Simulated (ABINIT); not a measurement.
# Ca2Ge (Fm-3m): G0W0 with ABINIT, start to end, part 2 of 2

Aim: the G0W0 gap of Ca2Ge (Fm-3m) on LDA, step by step.

ABINIT 10.8.3; LDA and many-body steps on it, plane waves. Known limits of the many-body steps: not at the basis limit; mesh may overstate the screening; no spin-orbit coupling; coarse k mesh.

So far. Step 2 (Ground state): The gap is direct, at (0.500, 0.500, 0.000). Step 3 (Empty states on the mesh, 2×2×2 mesh, 90 bands): On this mesh the gap is 0.548 eV.

### Step 4. Screening, 2×2×2 mesh, 82 bands, screening to 106.1 eV

The RPA dielectric matrix is built and inverted for each q.

This step: RPA screening on LDA, plane waves, norm-conserving pseudopotentials.

File run.abi:

```
acell 3*1.0 Angstrom
rprim 
  -0.000000000000 3.593705330000 3.593705330000
  3.593705330000 -0.000000000000 3.593705330000
  3.593705330000 3.593705330000 -0.000000000000
ntypat 2
znucl 20 32
natom 3
typat 1 1 2
xred 
  0.750000000000 0.750000000000 0.750000000000
  0.250000000000 0.250000000000 0.250000000000
  0.000000000000 0.000000000000 0.000000000000
pp_dirpath "pseudos"
pseudos "Ca.upf, Ge.upf"
ecut 56
ngkpt 2 2 2
nshiftk 1
shiftk 0 0 0
kptopt 1
chksymbreak 0
istwfk *1
occopt 1
irdwfk 1
optdriver 3
nband 82
ecuteps 3.9
inclvkb 2
awtr 1
symchi 1
indata_prefix "in"
outdata_prefix "out"
tmpdata_prefix "tmp"
```

The run is started by

```console
$ OMP_NUM_THREADS=1 mpirun -n 4 abinit run.abi > log
```

Numbers of over 12 decimals in the logs are rounded to 6 here.

The program printed:

```text
.Version 10.8.3 of ABINIT. v10.8.2 released Aug 2026.

 Symmetries : space group Fm -3 m (#225); Bravais cF (face-center cubic)
[... echo of the input left out ...]
== DATASET  1 ==================================================================
-   mpi_nproc: 4, omp_nthreads: 1 (-1 if OMP is not activated)

--- !DatasetInfo
iteration_state: {dtset: 1, }
dimensions: {natom: 3, nkpt: 3, mband: 82, nsppol: 1, nspinor: 1, nspden: 1, mpw: 12558, }
cutoff_energies: {ecut:  56.0, pawecutdg:  -1.0, }
electrons: {nelect:   4.20000000E+01, charge:   0.00000000E+00, occopt:   1.00000000E+00, tsmear:   1.00000000E-02, }

 SCREENING: Calculation of the susceptibility and dielectric matrices

 Based on a program developped by R.W. Godby, V. Olevano, G. Onida, and L. Reining.
 Incorporated in ABINIT by V. Olevano, G.-M. Rignanese, and M. Torrent.
.Using double precision arithmetic ; gwpc =  8

[... cell and pseudopotentials left out ...]
--------------------------------------------------------------------------------

 ==== K-mesh for the wavefunctions ====
 Number of points in the irreducible wedge :     3
[... list of points left out ...]
 Together with 48 symmetry operations and time-reversal symmetry
 yields     8 points in the full Brillouin Zone.

 ==== Q-mesh for the screening function ====
 Number of points in the irreducible wedge :     3
[... list of points left out ...]
 Together with 48 symmetry operations and time-reversal symmetry
 yields     8 points in the full Brillouin Zone.

 setmesh: FFT mesh size selected  =    45x   45x   45
          total number of points  =        91125

 vcoul_init : cutoff-mode = AUXILIARY_FUNCTION
 q-points for optical limit:   1
     1)      0.000010    0.000020    0.000030

- screening: taking advantage of time-reversal symmetry
- Maximum band index for partially occupied states nbvw = 21
- Remaining bands to be divided among processors   nbcw = 61
- Number of bands treated by each node ~15

 Number of electrons calculated from density =   42.0000; Expected =   42.0000
 average of density, n =  0.067049
 r_s =    1.5270
 omega_plasma =   24.9777 [eV]

 calculating chi0 at frequencies [eV] :
  1    0.000000E+00    0.000000E+00
  2    0.000000E+00    2.497775E+01

--------------------------------------------------------------------------------
  q-point number  1        q = ( 0.000000, 0.000000, 0.000000) [r.l.u.]
--------------------------------------------------------------------------------
[... chi0 elements left out ...]
 For q-point:  0.000010 0.000020 0.000030
  dielectric constant =  63.5774
  dielectric constant without local fields =  84.1647

  Average fulfillment of the sum rule on Im[epsilon] for q-point    1 :     37.11  [%]
[... wings left out ...]
  q-point number  2        q = ( 0.500000, 0.000000, 0.000000) [r.l.u.]
--------------------------------------------------------------------------------
[... chi0 elements left out ...]
  Average fulfillment of the sum rule on Im[epsilon] for q-point    2 :     41.16  [%]

 [... 1 further q-points ...]
```

Elapsed: 13 s, on 4 MPI ranks of Intel Xeon Platinum 8488C (Sapphire Rapids), shared host; peak memory 1.4 GiB; 52 s of CPU time.

Numbers from this step:

- ε∞ with local fields, on this mesh, along the program's q direction: 63.58
- the same without local fields: 84.16
- plasma frequency: 24.98 eV
- plane waves in the screening matrix: 259

Local fields lower ε∞ by 24 %. On a Γ-centred mesh this coarse the value itself is usually too large, while a short band sum pulls it down.

### Step 5. Self-energy, 2×2×2 mesh, 82 bands, screening to 106.1 eV

The self-energy is evaluated for the states that the input lists, and the levels follow from it, in one-shot runs by the linearised quasiparticle equation.

This step: G0W0 on LDA, plane waves, norm-conserving pseudopotentials.

Edit run.abi of step 4 so:

```diff
@@ -24,8 +24,17 @@
 irdwfk 1
-optdriver 3
+optdriver 4
 nband 82
+gwcalctyp 0
+ecutsigx 56
+symsigma 1
+nkptgw 2
+kptgw 
+  0.5000000000 0.5000000000 0.0000000000
+  0.0000000000 0.0000000000 0.0000000000
+bdgw 
+  20 23
+  19 24
 ecuteps 3.9
-inclvkb 2
-awtr 1
-symchi 1
+irdscr 1
+ppmodel 1
 indata_prefix "in"
```

The program printed:

```text
.Version 10.8.3 of ABINIT. v10.8.2 released Aug 2026.

 Symmetries : space group Fm -3 m (#225); Bravais cF (face-center cubic)
[... echo of the input left out ...]
== DATASET  1 ==================================================================
-   mpi_nproc: 4, omp_nthreads: 1 (-1 if OMP is not activated)

--- !DatasetInfo
iteration_state: {dtset: 1, }
dimensions: {natom: 3, nkpt: 3, mband: 82, nsppol: 1, nspinor: 1, nspden: 1, mpw: 12558, }
cutoff_energies: {ecut:  56.0, pawecutdg:  -1.0, }
electrons: {nelect:   4.20000000E+01, charge:   0.00000000E+00, occopt:   1.00000000E+00, tsmear:   1.00000000E-02, }

 SIGMA: Calculation of the GW corrections

 Based on a program developped by R.W. Godby, V. Olevano, G. Onida, and L. Reining.
 Incorporated in ABINIT by V. Olevano, G.-M. Rignanese, and M. Torrent.
.Using double precision arithmetic ; gwpc =  8

[... cell and pseudopotentials left out ...]
--------------------------------------------------------------------------------

 ==== K-mesh for the wavefunctions ====
 Number of points in the irreducible wedge :     3
[... list of points left out ...]
 Together with 48 symmetry operations and time-reversal symmetry
 yields     8 points in the full Brillouin Zone.

 ==== Q-mesh for screening function ====
 Number of points in the irreducible wedge :     3
[... list of points left out ...]
 Together with 48 symmetry operations and time-reversal symmetry
 yields     8 points in the full Brillouin Zone.

 vcoul_init : cutoff-mode = AUXILIARY_FUNCTION
 q-points for optical limit:   1
     1)      0.000010    0.000020    0.000030
 setmesh: FFT mesh size selected  =    72x   72x   72
          total number of points  =       373248

 Number of electrons calculated from density =   42.0000; Expected =   42.0000
 average of density, n =  0.067049
 r_s =    1.5270
 omega_plasma =   24.9777 [eV]

 === KS Band Gaps ===
  >>>> For spin  1
   Minimum direct gap =   0.5479 [eV], located at k-point      :   0.5000  0.5000  0.0000
   Fundamental gap    =   0.5479 [eV], Top of valence bands at :   0.5000  0.5000  0.0000
                                       Bottom of conduction at :   0.5000  0.5000  0.0000
 SIGMA fundamental parameters:
 PLASMON POLE MODEL  1
 number of plane-waves for SigmaX                12507
 number of plane-waves for SigmaC and W            259
 number of plane-waves for wavefunctions         12507
 number of bands                                    82
 number of independent spin polarizations            1
 number of spinorial components                      1
 number of k-points in IBZ                           3
 number of q-points in IBZ                           3
 number of symmetry operations                      48
 number of k-points in BZ                            8
 number of q-points in BZ                            8
 number of frequencies for dSigma/dE                 9
 frequency step for dSigma/dE [eV]                0.25
 number of omega for Sigma on real axis              0
 max omega for Sigma on real axis  [eV]           0.00
 zcut for avoiding poles [eV]                     0.10

 EPSILON^-1 parameters (SCR file):
 dimension of the eps^-1 matrix on file            259
 dimension of the eps^-1 matrix used               259
 number of plane-waves for wavefunctions         12507
 number of bands                                    82
 number of q-points in IBZ                           3
 number of frequencies                               2
 number of real frequencies                          1
 number of imag frequencies                          1

 matrix elements of self-energy operator (all in [eV])

 Perturbative Calculation

--- !SelfEnergy_ee
iteration_state: {dtset: 1, }
kpoint     : [   0.500,    0.500,    0.000, ]
spin       : 1
KS_gap     :    0.548
QP_gap     :    0.914
Delta_QP_KS:    0.366
data: !SigmaeeData |
     Band     E0 <VxcDFT>   SigX SigC(E0)      Z dSigC/dE  Sig(E)    E-E0       E
       20   3.964 -11.013 -12.248   1.419   0.773  -0.294 -10.870   0.143   4.107
       21   3.964 -11.013 -12.248   1.419   0.773  -0.294 -10.870   0.143   4.107
       22   4.512  -8.204  -3.959  -3.598   0.787  -0.271  -7.695   0.509   5.021
       23   5.608 -10.782  -5.328  -4.086   0.776  -0.289  -9.720   1.062   6.669

--- !SelfEnergy_ee
iteration_state: {dtset: 1, }
kpoint     : [   0.000,    0.000,    0.000, ]
spin       : 1
KS_gap     :    1.562
QP_gap     :    1.823
Delta_QP_KS:    0.260
data: !SigmaeeData |
     Band     E0 <VxcDFT>   SigX SigC(E0)      Z dSigC/dE  Sig(E)    E-E0       E
       19   3.569 -11.205 -11.894   1.198   0.771  -0.297 -10.813   0.393   3.961
       20   3.569 -11.205 -11.894   1.198   0.771  -0.297 -10.813   0.393   3.961
       21   3.569 -11.205 -11.894   1.198   0.771  -0.297 -10.813   0.393   3.961
       22   5.131  -9.375  -4.930  -3.615   0.787  -0.271  -8.722   0.653   5.784
       23   5.776 -11.864  -5.826  -4.262   0.771  -0.297 -10.494   1.369   7.145
       24   5.776 -11.864  -5.826  -4.262   0.771  -0.297 -10.494   1.369   7.145

== END DATASET(S) ==============================================================
================================================================================

 -outvars: echo values of variables after computation  --------
           etotal      0.0000000000E+00
            nband          82
             nkpt           3
          spgroup         225
 [... the other variables as echoed above ...]

 Calculation completed.
```

It took 8.4 s on 4 MPI ranks; peak memory 1.4 GiB; 33 s of CPU time.

This step gave:

```
G0W0 gap on the points computed              : 0.9140 eV
starting gap on the mesh                     : 0.5480 eV
k of the valence top                         : 0.5, 0.5, 0
k of the conduction bottom                   : 0.5, 0.5, 0
Z at the valence top                         : 0.773
Z at the conduction bottom                   : 0.787
least direct G0W0 gap on the computed points : 0.9140 eV
```

The gap on the mesh goes from 0.55 eV to 0.91 eV, a correction of +0.37 eV.

Limits: finite bands, cutoff and mesh; no spin-orbit coupling; coarse k mesh. v1 is the top filled band, c1 the lowest empty one. Levels before and after the correction, in eV, zero at the valence-band top of each column:

```tsv
	conduction bottom	valence top
Kohn-Sham	0.55	0.00
G0W0	0.91	0.00
```

```tsv
	level	energy (eV)
Kohn-Sham	(0.5 0.5 0) v2-v1	0.000
Kohn-Sham	(0.5 0.5 0) c1	0.548
Kohn-Sham	(0.5 0.5 0) c2	1.644
G0W0	(0.5 0.5 0) v2-v1	0.000
G0W0	(0.5 0.5 0) c1	0.914
G0W0	(0.5 0.5 0) c2	2.562
```

### Step 6. Where the time went

Times are wall times on 4 MPI ranks of Intel Xeon Platinum 8488C (Sapphire Rapids), shared host, good to a factor of about two.

```tsv
step	time	share	memory (GiB)
ground state	68 s	56 %	0.7
empty states on the mesh	32 s	26 %	0.49
screening	13 s	11 %	1.4
self-energy	8.4 s	7 %	1.4
```

### Step 7. What came out

```yaml
lda_gap: 0.55 eV, direct
g0w0_gap_on_the_mesh: 0.91 eV
gw_settings: 2×2×2 mesh, 82 bands, screening to 106.1 eV, Godby-Needs plasmon pole
known_limits: not at the basis limit; mesh may overstate the screening; no spin-orbit coupling; coarse k mesh
```

What this shows: G0W0 moves the gap on the mesh from 0.55 eV to 0.91 eV (+0.37 eV), with Z of 0.77 and 0.79 at the edges. Local fields lower the RPA ε∞ on this mesh from 84.16 to 63.58; a Γ-centred mesh this coarse tends to raise both, most where the direct gap is narrow, while a short band sum lowers them. Only 2 of the mesh's irreducible points were corrected, so a valley elsewhere could overtake. The dearest step here is «ground state». Bands and cutoff are finite, so the gap is not at the basis limit. The miss can reach some tenths of an eV and take either sign; the mesh is an error of its own. In the G0W0 run levels were corrected at 2 k points alone, so a gap called «on the mesh» is the least over those, and an edge elsewhere would be missed. The 2×2×2 mesh is coarse for this cell, which bears on the long-range parts of exchange and screening. The RPA ε∞ on this mesh reaches over 25; with a narrow direct gap a coarse mesh can overstate it, and the correction is then too small. The many-body steps are scalar-relativistic: spin-orbit coupling is not in them.

[Paths, hosts, dates, memory and timing lines, banners, echoed tables and standing remarks are left out of the program output.]

[Logs are printed without paths, hosts, clocks, repeated set-up lines and the standing remarks that a program may print on its own settings, such as how far it seeks lower states.]

[Runs of the session that timed out or met a known fault of the program may be left out.]

[Hosts, paths, dates, database ids (printed as entryN), source tags and the programs' standing remarks are cut or masked in the printed files.]

[G0W0 gaps are taken among the corrected bands and points alone; a level outside them can change the order at an edge.]

[Where the unnamed code stands beside ABINIT at settings called matched, ABINIT's density can come from a denser mesh and the files from another edition; pairs whose starting gaps differed by over 0.03 eV were left out, so agreement reads better than it is.]
